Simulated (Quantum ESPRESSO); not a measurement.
# BaO (Fm-3m): phonons by level of theory, part 4 of 4

Aim: how far do the phonons of BaO (Fm-3m) hang on the functional and the potentials?

Quantum ESPRESSO 7.5; DFT LDA, scalar-relativistic, plane waves, PseudoDojo norm-conserving pseudopotentials.

So far, mean static dielectric tensor (ions relaxed, fixed cell): step 6 (modes with the sum rule) 73.7; step 11 (PBE PseudoDojo norm-conserving, cell volume +7.8 %) 91.3.

The database entry behind the starting cell differs from later determinations by our own check (0.1 to 0.3 % short, probably kX units), so it need not match the best structure at ambient conditions.

### 14. Relaxing the cell and atoms, PBEsol, PseudoDojo NC

The potential files change with the level, under the same file names as before.

This step: DFT PBEsol, scalar-relativistic, plane waves, PseudoDojo norm-conserving pseudopotentials (Quantum ESPRESSO 7.5).

File relax.in:

```
 &control
    calculation='vc-relax',
    prefix='x',
    outdir='./tmp',
    pseudo_dir='./pseudo',
    tprnfor=.true.,
    tstress=.true.,
    forc_conv_thr=2.0d-05,
    etot_conv_thr=1.0d-07,
    nstep=40,
 /
 &system
    ibrav=0,
    nat=2,
    ntyp=2,
    ecutwfc=101,
    occupations='fixed',
    nbnd=10,
 /
 &electrons
    conv_thr=1.0d-11,
    mixing_beta=0.7,
    electron_maxstep=100,
 /
 &ions
 /
 &cell
    press_conv_thr=0.2,
 /
ATOMIC_SPECIES
 Ba    137.3270  Ba.upf
 O      15.9990  O.upf
CELL_PARAMETERS angstrom
     0.000000000    2.726062677    2.726062677
     2.726062677    0.000000000    2.726062677
     2.726062677    2.726062677    0.000000000
ATOMIC_POSITIONS crystal
 Ba     0.000000000   0.000000000   0.000000000
 O      0.500000000   0.500000000   0.500000000
K_POINTS automatic
 8 8 8 0 0 0
```

Started as:

```bash
$ OMP_NUM_THREADS=1 mpirun -n 4 pw.x -nk 4 -in relax.in > relax.out
```

The log of the run:

```text
[banners, grids, parts of the stress and lines that vanish by symmetry left out]
[banner, memory and clock lines left out]
Program PWSCF v.7.5

[...]
kinetic-energy cutoff     =     101.0000  Ry
     charge density cutoff     =     404.0000  Ry
     scf convergence threshold =      1.0E-11
[...]
energy convergence thresh.=      1.0E-07
     force convergence thresh. =      2.0E-05
     press convergence thresh. =      2.0E-01
     Exchange-correlation= PBESOL
                           (   1   4  10   8   0   0   0)
[...]
48 Sym. Ops., with inversion, found
[...]
number of k points=    29
[...]
End of self-consistent calculation
[...]
highest occupied, lowest unoccupied level (ev):     9.1762   10.9038
!    total energy              =     -89.36782686 Ry
[...]
convergence has been achieved in  13 iterations
[...]
scf convergence threshold =      1.0E-13
[...]
press convergence thresh. =      2.0E-01
     Exchange-correlation= PBESOL
                           (   1   4  10   8   0   0   0)
[...]
48 Sym. Ops., with inversion, found
[...]
number of k points=    29
[...]
c_bands:  1 eigenvalues not converged
     c_bands:  1 eigenvalues not converged
     c_bands:  1 eigenvalues not converged
[...]
End of self-consistent calculation
[...]
highest occupied, lowest unoccupied level (ev):     8.7304   10.5784
!    total energy              =     -89.36854728 Ry
[...]
convergence has been achieved in  16 iterations
[...]
atom    1 type  1   force =    -0.00000000   -0.00000000    0.00000000
     atom    2 type  2   force =     0.00000000    0.00000000   -0.00000000
     Total force =     0.000000     Total SCF correction =     0.000000
[...]
total   stress  (Ry/bohr**3)                   (kbar)     P=       -0.00
[...]
XML data file, charge density, pseudopotentials, collected wavefunctions
```

Elapsed: 50 s, on 4 MPI ranks of Intel Xeon at 2.70GHz, shared host; 3.3 min of CPU time.

The steps of the relaxation:

```
step  energy less that of the first step (eV)  largest force (eV/Å)  pressure (GPa)  volume (Å³)
   1                                   0.0000                0.0000            2.55        40.52
   2                                  -0.0065                0.0000            1.43        41.05
   3                                  -0.0097                0.0000            0.28        41.63
   4                                  -0.0098                0.0000            0.01        41.78
   5                                  -0.0098                0.0000            0.00        41.78
   6                                  -0.0098                0.0000            0.00        41.78
```

```
conventional cell, symmetrised  before  after  change
                         a (Å)   5.452  5.508  +1.0 %
                         b (Å)   5.452  5.508  +1.0 %
                         c (Å)   5.452  5.508  +1.0 %
              volume (Å³/atom)   20.26  20.89  +3.1 %
```

Final coordinates:

```cif
data_structure
_symmetry_space_group_name_H-M 'P 1'
_symmetry_Int_Tables_number 1
_cell_length_a 3.8950
_cell_length_b 3.8950
_cell_length_c 3.8950
_cell_angle_alpha 60.000
_cell_angle_beta 60.000
_cell_angle_gamma 60.000
_cell_volume 41.78
loop_
_atom_site_label
_atom_site_type_symbol
_atom_site_fract_x
_atom_site_fract_y
_atom_site_fract_z
_atom_site_occupancy
Ba1 Ba 0.00000 0.00000 0.00000 1
O2 O 0.50000 0.50000 0.50000 1
```

Read from the output:

```yaml
volume_per_atom: 20.89 Å³
pressure: 0 GPa
gap_on_the_k_mesh: 1.848 eV
```

The volume changes by +3.1 % from the cell with which this run began.

### 15. Ground state, PBEsol, PseudoDojo NC

File scf.in:

```
 &control
    calculation='scf',
    prefix='x',
    outdir='./tmp',
    pseudo_dir='./pseudo',
    tprnfor=.true.,
    tstress=.true.,
 /
 &system
    ibrav=0,
    nat=2,
    ntyp=2,
    ecutwfc=84.0,
    occupations='fixed',
    nbnd=10,
 /
 &electrons
    conv_thr=1.0d-12,
    mixing_beta=0.7,
    electron_maxstep=100,
 /
ATOMIC_SPECIES
 Ba    137.3270  Ba.upf
 O      15.9990  O.upf
CELL_PARAMETERS angstrom
     0.000000000    2.754168936    2.754168936
     2.754168936    0.000000000    2.754168936
     2.754168936    2.754168936    0.000000000
ATOMIC_POSITIONS crystal
 Ba     0.000000000   0.000000000   0.000000000
 O      0.500000000   0.500000000   0.500000000
K_POINTS automatic
 8 8 8 0 0 0
```

Started as:

```bash
$ OMP_NUM_THREADS=1 mpirun -n 4 pw.x -nk 4 -in scf.in > scf.out
```

The log of the run:

```text
[banners, grids, parts of the stress and lines that vanish by symmetry left out]
[banner, memory and clock lines left out]
Program PWSCF v.7.5

[...]
kinetic-energy cutoff     =      84.0000  Ry
     charge density cutoff     =     336.0000  Ry
     scf convergence threshold =      1.0E-12
[...]
Exchange-correlation= PBESOL
                           (   1   4  10   8   0   0   0)
[...]
48 Sym. Ops., with inversion, found
[...]
number of k points=    29
[...]
End of self-consistent calculation
[...]
highest occupied, lowest unoccupied level (ev):     8.7304   10.5784
!    total energy              =     -89.36853029 Ry
[...]
convergence has been achieved in  14 iterations
[...]
atom    1 type  1   force =    -0.00000000   -0.00000000    0.00000000
     atom    2 type  2   force =     0.00000000    0.00000000   -0.00000000
     Total force =     0.000000     Total SCF correction =     0.000000
[...]
total   stress  (Ry/bohr**3)                   (kbar)     P=       -0.15
[...]
XML data file, charge density, pseudopotentials, collected wavefunctions
```

It took 9.9 s on 4 MPI ranks.

This step gave:

| Quantity | Value |
| --- | --- |
| pressure | -0.015 GPa |

### 16. Zone-centre response, PBEsol, PseudoDojo NC

It starts from a fresh copy of the ground state of step 15.

File ph.in:

```
phonons
 &inputph
    prefix='x',
    outdir='./tmp',
    fildyn='g.dyn',
    tr2_ph=1.0d-18,
    epsil=.true.,
 /
0.000000000000 0.000000000000 0.000000000000
```

Started as:

```bash
$ OMP_NUM_THREADS=1 mpirun -n 4 ph.x -nk 4 -in ph.in > ph.out
```

The log of the run:

```text
[banners, grids, parts of the stress and lines that vanish by symmetry left out]
[banner, memory and clock lines left out]
Program PHONON v.7.5

[...]
Exchange-correlation= PBESOL
                           (   1   4  10   8   0   0   0)
[...]
kinetic-energy cut-off    =      84.0000  Ry
     charge density cut-off    =     336.0000  Ry
     convergence threshold     =      1.0E-18
[...]
Exchange-correlation= PBESOL
                           (   1   4  10   8   0   0   0)
[...]
q = (   0.0000000   0.0000000   0.0000000 )
     49 Sym.Ops. (with q -> -q+G )
     G cutoff =  461.0929  (  29363 G-vectors)     FFT grid: ( 45, 45, 45)
     number of k points=    29
[...]
Mode symmetry, O_h (m-3m)  point group:
[...]
Dielectric constant
[...]
End of electric fields calculation
          Dielectric constant in cartesian axis
          (       4.326734836       0.000000000      -0.000000000 )
[...]
Ey  (       -0.00000        2.77461        0.00000 )
      Ez  (        0.00000        0.00000        2.77461 )
           atom    2  O     Mean Z*:       -2.77534
      Ex  (       -2.77534       -0.00000       -0.00000 )
      Ey  (       -0.00000       -2.77534       -0.00000 )
      Ez  (       -0.00000       -0.00000       -2.77534 )
          Effective charges Sum: Mean:       -0.00073
[...]
Effective charges (d Force / dE) in cartesian axis with asr applied:
           atom    1  Ba    Mean Z*:        2.77498
[...]
atom    2  O     Mean Z*:       -2.77498
[...]
q = (    0.000000000   0.000000000   0.000000000 )
[...]
freq (    1) =      -0.057450 [THz] =      -1.916336 [cm-1]
     freq (    2) =      -0.057450 [THz] =      -1.916336 [cm-1]
     freq (    3) =      -0.057450 [THz] =      -1.916336 [cm-1]
     freq (    4) =       2.689368 [THz] =      89.707667 [cm-1]
     freq (    5) =       2.689368 [THz] =      89.707667 [cm-1]
     freq (    6) =       2.689368 [THz] =      89.707667 [cm-1]
[...]
Mode symmetry, O_h (m-3m)  point group:
     freq (   1-   3) =         -1.9  [cm-1]   --> T_1u G_15  G_4- I
     freq (   4-   6) =         89.7  [cm-1]   --> T_1u G_15  G_4- I
```

Wall time 2.2 min (4 MPI ranks).

Numbers from this step:

```yaml
miss_of_the_charge_sum_rule: 7.30e-4 e
largest_acoustic_frequency_at_the_zone_centre_before_the_sum_rule: -1.92 cm⁻¹
highest_optical_zone_centre_mode_no_lo_to_term: 89.71 cm⁻¹
lowest_optical_zone_centre_mode: 89.71 cm⁻¹
mean_high_frequency_dielectric_constant: 4.327
largest_born_charge_in_size_third_of_the_trace: 2.775 e
```

Born charge (rows field, columns displacement), before the sum rule (e), principal values of the symmetric part by kind of site:

```
atom  atoms with these values    low  middle   high   mean
 Ba1                        1   2.77    2.77   2.77   2.77
  O2                        1  -2.78   -2.78  -2.78  -2.78
```

In full for O2:

```
-2.78  0.00  0.00
 0.00 -2.78  0.00
 0.00  0.00 -2.78
```

The acoustic modes at Γ come out as far as 1.9 cm⁻¹ from zero, where they should vanish, a small numerical error; the Born charges miss their sum rule by 7.3e-4 e, which is good.

### 17. Modes with the sum rule, PBEsol, PseudoDojo NC

File dynmat.in:

```
 &input
    fildyn='g.dyn',
    asr='simple',
    fileig='dynmat.eig',
    lperm=.true.,
 /
```

Started as:

```bash
$ dynmat.x -in dynmat.in > dynmat.out
```

The log of the run:

```text
[banners, grids, parts of the stress and lines that vanish by symmetry left out]
[banner, memory and clock lines left out]
Program DYNMAT v.7.5

     Reading Dynamical Matrix from file g.dyn
     ...Force constants read
     ...epsilon and Z* read
     A direction for q was not specified:TO-LO splitting will be absent

     Polarizability (A^3 units)
     multiply by 0.474178 for Clausius-Mossotti correction
        11.061398   -0.000000   -0.000000
         0.000000   11.061398   -0.000000
[...]
IR activities are in (D/A)^2/amu units

# mode   [cm-1]    [THz]      IR
    1      0.00    0.0000    0.0000
    2      0.00    0.0000    0.0000
    3      0.00    0.0000    0.0000
    4     89.67    2.6883   12.3981
    5     89.67    2.6883   12.3981
    6     89.67    2.6883   12.3981

Electronic dielectric permittivity tensor (relative, adimensional)
[...]
... with zone-center polar mode contributions
[...]
0.000000   83.029914    0.000000
         0.000000    0.000000   83.029914
```

The job ended after 0.71 s (1 thread).

Numbers from this step:

```
highest optical zone-centre mode (no LO-TO term) : 89.67 cm⁻¹
lowest optical zone-centre mode                  : 89.67 cm⁻¹
mean static dielectric constant                  : 83.03
```

Unit eigenvectors of the mass-weighted matrix after the sum rule; no LO-TO term. The modes at Γ (shares of kinetic energy by element, %):

```
mode  frequency (cm⁻¹)  symmetry  Ba %  O %
   1               0.0  acoustic    90   10
   2               0.0  acoustic    90   10
   3               0.0  acoustic    90   10
   4              89.7       T1u    10   90
   5              89.7       T1u    10   90
   6              89.7       T1u    10   90
```

With PBEsol and PseudoDojo NC the highest optical mode lies at 90 cm⁻¹, -8.3 % from the first level, in a cell 3.1 % larger.

### 18. Check by a frozen phonon, PBEsol, PseudoDojo NC

The atoms are moved along one mode, by 0.015 Å at most in any Cartesian component, and the restoring forces give its frequency without the response code: a check of the response kernel of this functional.

File frozen.in:

```
 &control
    calculation='scf',
    prefix='x',
    outdir='./tmp',
    pseudo_dir='./pseudo',
    tprnfor=.true.,
 /
 &system
    ibrav=0,
    nat=2,
    ntyp=2,
    ecutwfc=84.0,
    occupations='fixed',
    nbnd=10,
 /
 &electrons
    conv_thr=1.0d-11,
    mixing_beta=0.7,
    electron_maxstep=100,
 /
ATOMIC_SPECIES
 Ba    137.3270  Ba.upf
 O      15.9990  O.upf
CELL_PARAMETERS angstrom
     0.000000000    2.754168936    2.754168936
     2.754168936    0.000000000    2.754168936
     2.754168936    2.754168936    0.000000000
ATOMIC_POSITIONS crystal
 Ba     0.000317225  -0.000317225  -0.000317225
 O      0.497276855   0.502723145   0.502723145
K_POINTS automatic
 8 8 8 0 0 0
```

Started as:

```bash
$ OMP_NUM_THREADS=1 mpirun -n 4 pw.x -nk 4 -in frozen.in > frozen.out
```

The log of the run:

```text
[banners, grids, parts of the stress and lines that vanish by symmetry left out]
[banner, memory and clock lines left out]
Program PWSCF v.7.5

[...]
kinetic-energy cutoff     =      84.0000  Ry
     charge density cutoff     =     336.0000  Ry
     scf convergence threshold =      1.0E-11
[...]
Exchange-correlation= PBESOL
                           (   1   4  10   8   0   0   0)
[...]
8 Sym. Ops. (no inversion) found
[...]
number of k points=    59
[...]
End of self-consistent calculation
[...]
highest occupied, lowest unoccupied level (ev):     8.7307   10.5785
!    total energy              =     -89.36852590 Ry
[...]
convergence has been achieved in  15 iterations
[...]
atom    1 type  1   force =     0.00027904    0.00000000   -0.00000000
     atom    2 type  2   force =    -0.00027904   -0.00000000    0.00000000
     Total force =     0.000395     Total SCF correction =     0.000000

     XML data file, charge density, pseudopotentials, collected wavefunctions
```

Wall time 17 s (4 MPI ranks).

Read from the output:

* frequency from the forces: 90.2 cm⁻¹
* frequency from linear response: 89.7 cm⁻¹

The forces give 90.2 cm⁻¹ against 89.7 cm⁻¹ from linear response after the sum rule.

### 19. The LO-TO splitting (0 0 1)

File dynmat.in:

```
 &input
    fildyn='g.dyn',
    asr='simple',
    fileig='dynmat.eig',
    q(1)=0.0,
    q(2)=0.0,
    q(3)=1.0,
 /
```

Started as:

```bash
$ dynmat.x -in dynmat.in > dynmat.out
```

The log of the run:

```text
[banner, memory and clock lines left out]
Program DYNMAT v.7.5

     Reading Dynamical Matrix from file g.dyn
     ...Force constants read
     ...epsilon and Z* read

     Polarizability (A^3 units)
     multiply by 0.474178 for Clausius-Mossotti correction
        11.061398   -0.000000   -0.000000
         0.000000   11.061398   -0.000000
        -0.000000   -0.000000   11.061398

     IR activities are in (D/A)^2/amu units

# mode   [cm-1]    [THz]      IR
    1      0.00    0.0000    0.0000
    2      0.00    0.0000    0.0000
    3      0.00    0.0000    0.0000
    4     89.67    2.6883   12.3981
    5     89.67    2.6883   12.3981
    6    392.82   11.7765   12.3981
```

The job ended after 0.63 s (1 thread).

Numbers from this step:

| Property | Result |
| --- | --- |
| highest mode moved by the LO-TO term | 392.8 cm⁻¹ |

Zone-centre frequencies as printed; negative means imaginary. Modes:

```
mode  frequency (cm⁻¹)
   1                 0
   2                 0
   3                 0
   4             89.67
   5             89.67
   6             392.8
```

The field moves one mode, from 90 to 393 cm⁻¹; the others stay.

### 20. The ladder

Simple sum rule. Levels:

```
functional                  potentials  ecutwfc (Ry)  k mesh  volume (Å³/atom)  pressure (GPa)  gap (eV)  optical mode 1 (cm⁻¹)  optical mode 2 (cm⁻¹)  optical mode 3 (cm⁻¹)  mean ε∞  CPU time (s)
       LDA  PseudoDojo norm-conserving            84   8x8x8             20.26           -0.02     1.698                  97.75                  97.75                  97.75    4.332         711.9
       PBE  PseudoDojo norm-conserving            84   8x8x8             21.84           -0.01       2.1                  82.03                  82.03                  82.03    4.216         729.2
    PBEsol  PseudoDojo norm-conserving            84   8x8x8             20.89           -0.01     1.848                  89.67                  89.67                  89.67    4.327         556.8
```

### 21. Summary of results

| Item | Value |
| --- | --- |
| space group after relaxation | Fm-3m |
| volume per atom | 20.3 Å³ |
| gap on the k-mesh | 1.70 eV |
| highest optical zone-centre mode (no LO-TO term) | 97.8 cm⁻¹ |
| highest mode moved by the LO-TO term | 403.2 cm⁻¹ |
| mean high-frequency dielectric constant | 4.33 |
| largest Born charge in size (third of the trace) | 2.80 e |
| mean static dielectric constant | 73.7 |
| imaginary optical modes at the zone centre, first level (no q mesh in this session) | none |
| highest listed optical mode, LDA with PseudoDojo NC | 97.75 cm⁻¹ |
| highest listed optical mode, PBE with PseudoDojo NC | 82.03 cm⁻¹ |
| highest listed optical mode, PBEsol with PseudoDojo NC | 89.67 cm⁻¹ |

In words: Counted from their means, the levels span 7.6 % in volume and 17.5 % in the highest listed mode. Levels with a larger cell give a softer mode. At the LDA level the optical modes of BaO (Fm-3m) at the zone centre (no LO-TO term) lie at 98 cm⁻¹. Along the directions run, the highest mode that the macroscopic field moves lies at 403 cm⁻¹. Lattice motion raises the mean dielectric constant from 4.332 to 73.73. The Born charge of O is -2.797 e against a formal charge of -2: displacements drive charge along the bonds, a mark of mixed ionic and covalent bonding and of large LO-TO splittings. The Lyddane-Sachs-Teller relation holds: (ωLO/ωTO)² is 17.02 and ε₀/ε∞ is 17.02. These are harmonic frequencies at zero temperature: anharmonic shifts and linewidths and thermal expansion are left out. Spin-orbit coupling is left out, which can matter for the heavy elements here. The published file for Ba has no f projectors, which tends to make oxide cells too large.

[Host names and launcher messages were left out of these logs when they were recorded.]

[Logs are printed without paths, hosts, clocks, repeated set-up lines and the standing remarks that a program may print on its own settings, such as how far it seeks lower states.]

[Hosts, paths, dates, database ids (printed as entryN), source tags and the programs' standing remarks are cut or masked in the printed files.]
